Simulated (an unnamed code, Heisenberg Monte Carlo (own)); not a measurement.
## From J_ij to an ordering temperature, by hand: MnGa4

Task: from a short table of exchange couplings for MnGa4, derive the molecular field and what follows from it.

Method: PBE; plane-wave spin-polarised DFT, collinear, PAW, exchange couplings from one run's states; PAW set soft_1, in the unnamed code.

**What experiment says.**

For MnGa4, cubic PtHg4 type (several Ga-flux-grown crystals glued together), “Antiferromagnetic ground state in the MnGa4 intermetallic compound” (2018, arxiv:1802.03256) gives, by magnetic susceptibility: ordering temperature (Neel temperature) 393 K [susceptibility measured in a 5 T field].

In doubt: couplings from runs with rigid moments are approximate, which bears on exchange couplings and what follows from them.

## Step 1: The structure

Symmetry: Im-3m, No. 229, cubic system. The conventional cell has a = 5.544 Å, b = 5.544 Å, c = 5.544 Å, α = 90.00°, β = 90.00°, γ = 90.00°. Nearest to Mn lie 8 Ga at 2.40 Å. Nearest to Ga lie 2 Mn at 2.40 Å. Farther neighbours are not listed.

## Step 2: The couplings

File input.yaml:

```yaml
crystal:
  lattice:
    - [-5.54372878, 5.54372878, 5.54372878]
    - [0.0, 0.0, 5.54372878]
    - [0.0, 5.54372878, 0.0]
  atoms:
    - { symbol: Mn, position: [0.0, 0.0, 0.0], spin: 1.1 }
    - { symbol: Mn, position: [0.5, 0.0, 0.0], spin: -1.1 }
    - { symbol: Ga, position: [0.75, 0.0, 0.5] }
    - { symbol: Ga, position: [0.25, 0.0, 0.5] }
    - { symbol: Ga, position: [0.75, 0.5, 0.0] }
    - { symbol: Ga, position: [0.25, 0.5, 0.0] }
    - { symbol: Ga, position: [0.25, 0.0, 0.0] }
    - { symbol: Ga, position: [0.75, 0.0, 0.0] }
    - { symbol: Ga, position: [0.75, 0.5, 0.5] }
    - { symbol: Ga, position: [0.25, 0.5, 0.5] }
magnetization:
  spin_polarized: true
kpoints:
  mp_grid: { grid: [4, 8, 8] }
  band_path:
    path:
      - [0.0, 0.0, 0.0]
      - [0.5, 0.0, 0.5]
      - [0.0, 0.0, 0.5]
      - [0.0, 0.0, 0.0]
      - [0.5, 0.5, 0.5]
      - [0.5, 0.0, 0.5]
      - [0.5, 0.5, 0.5]
    npoints: 11
hamiltonian:
  xc: pbe
  pseudopotentials: { kind: paw, paw: { folder: soft_1 } }
scf:
  occupations: { method: fermi_dirac, width: 0.05 }
  lower_state_search: "off"
output:
  write_bands: true
  eigenstates:
    nscf_kmesh: { grid: [5, 10, 10] }
    top_band: c134
    exchange_couplings: { magnetic: [{ species: Mn }] }
checkpoint:
  read: ground.run
```

Run with:

```
$ dft run input.yaml --threads 4 --pin off --max-ram 8192MiB --backend cpu --events-out ev --progress --plain --runs-dir out
```

Numbers of over 12 decimals in the logs are rounded to 6 here.

Log:

```text
[...]
k-point 0 ↑: bands = [... 63 lower, 9.2931, 9.8091, 9.8091, 10.0948, 10.0948, 10.0948, 11.5305, 11.5305, ... 11 higher]
  k-point 1 ↑: bands = [... 63 lower, 9.3186, 9.4536, 9.6073, 10.3766, 10.5434, 10.5596, 11.5898, 11.6110, ... 11 higher]
  k-point 2 ↑: bands = [... 63 lower, 9.2781, 9.4035, 9.5324, 10.9239, 10.9286, 11.3077, 11.7944, 11.7944, ... 11 higher]
  k-point 18 ↓: bands = [... 63 lower, 9.7348, 10.1954, 10.1954, 13.9811, 13.9811, 13.9811, 14.0282, 14.0282, ... 11 higher]
[key lines of the parts left out:]
SCF converged after 2 iterations
Magnetization: -0.0000 μB (67.0000 up, 67.0000 down)
Free energy (F): -38063.619614 eV
Fermi energy:    11.172104 eV
```

Run time: 2.4 min. Hardware: 4 threads of Arm Neoverse N1, shared host; peak memory 1.5 GiB; 9.3 min of CPU time.

No rotation is typed; constrained moments failed or did not fit here, and the run fell back to rigid ones.

This run about the antiferromagnetic state, at rigid moments, gave the couplings below. The convention is E = −Σ J_ij e_i·e_j over ordered pairs of unit vectors, so every pair counts twice and J > 0 favours parallel moments. The Mn atoms that carry the moments see the same couplings, so one of them stands for all; s is +1 for neighbours whose moment is parallel in this state and −1 for opposed ones.

```csv
distance (Å),neighbours z,s,J (meV)
4.80,8,-1,-3.33
5.54,6,+1,5.66
7.84,12,+1,-0.0411
9.19,24,-1,-0.113
```

Shells beyond 9.19 Å are left out: from this cut on the running sum stays, over the next shells, within 2.5 % of the sum out to 9.6 Å, so closeness to the program's value is partly built in; the exercise shows the formula.

## Step 3: Mean-field temperature

In mean field each spin sees h = 2 J₀ m along its own direction, with J₀ = Σ z s J (the 2 comes from counting each pair twice). For classical unit spins m = coth x − 1/x with x = h/k_BT, which is x/3 for small x, so order sets in at k_BT = 2 J₀/3.

| distance (Å) | z × s × J | term (meV) | running J₀ (meV) | 2 J₀/3k_B (K) |
| --- | --- | --- | --- | --- |
| 4.80 | 8 × (-1) × (-3.33) | 26.6 | 26.6 | 206 |
| 5.54 | 6 × (+1) × (5.66) | 34.0 | 60.6 | 469 |
| 7.84 | 12 × (+1) × (-0.0411) | -0.493 | 60.1 | 465 |
| 9.19 | 24 × (-1) × (-0.113) | 2.71 | 62.8 | 486 |

With k_B = 0.08617 meV/K: T = 2 × 62.82 / (3 × 0.08617) = 486 K. The program, summing all shells, gives 470 K.

## Step 4: Energies of other orders

The energy of a collinear order is −Σ z s J a spin, with the signs s of that order. Summed by program over every pair out to 9.6 Å, against the free energies of self-consistent runs at a smearing of 0.05 eV (meV a magnetic atom, above «antiferro q=(1/2,1/2,1/2) +−»; q in fractions of the reciprocal vectors of the smallest cell):

| typed order | from the couplings | self-consistent | largest moment (μB) |
| --- | --- | --- | --- |
| ferro + | 58.7 | 39.4 | 0.69 |
| antiferro q=(0,0,1/2) +− | 73.9 | 69.9 | 0.46 |

## Step 5: What came out

| Property | Result |
| --- | --- |
| J₀ from the table | 62.8 meV |
| mean-field temperature by hand | 486 K |
| mean-field temperature of the program | 470 K |

What this shows: The table gives J₀ = 62.8 meV and a mean-field temperature of 486 K, 3.5 % from the program's value. Summed by distance, the neighbours at 5.54 Å support the order most, with 34.0 meV. The couplings miss the energies of the other orders by up to 49 %; leaving out the last 1 Å of pairs moves the sums by up to 5.41 meV. Fluctuations lower the estimate: 360 K by Tyablikov, 365 K by Monte Carlo (own code), smoothed heat-capacity peak and 404 K by its susceptibility peak, against 470 K in mean field.

**Limits.** The temperatures are classical; quantum spins would order higher, so which level comes nearest to experiment can rest on a cancellation. On simple test lattices, Monte Carlo cells of this size put the heat-capacity peak about 5 % under the transition. This exercise is set only for crystals whose listed pairs give the program's mean-field value within 4 %, so that agreement is no test of the method. Temperatures are for classical spins of fixed length. Couplings at rigid moments can miss size and sign. The cell is a computed entry of a database, at its computed volume; whether it is the phase that this substance takes at low temperature was not checked, so the results belong to this structure alone. The program's own search for lower states was off in the run that this rests on.

Comparison with the measured values:

```
                quantity  measured  mean field, by hand     Tyablikov  Monte Carlo (own code), smoothed heat-capacity peak  its susceptibility peak
ordering temperature (K)       393        486 (+23.7 %)  360 (-8.4 %)                                         365 (-7.2 %)             404 (+2.7 %)
```

Measured values from arxiv:1802.03256 (2018).

**Verdict.** For the ordering temperature, of the levels listed nearest comes its susceptibility peak (+2.7 %) and farthest mean field, by hand (+23.7 %). No cell relaxation is part of this session.

[Logs and program files are shortened in this print: banners, set-up blocks, solver, clock and traceback lines can be left out without a mark of their own.]

[Logs are printed without paths, hosts, clocks, repeated set-up lines and the standing remarks that a program may print on its own settings, such as how far it seeks lower states.]

[Hosts, paths, dates, database ids (printed as entryN), source tags and the programs' standing remarks are cut or masked in the printed files.]

[Where a cell is said to come from a database of computed structures, the database is the Materials Project.]
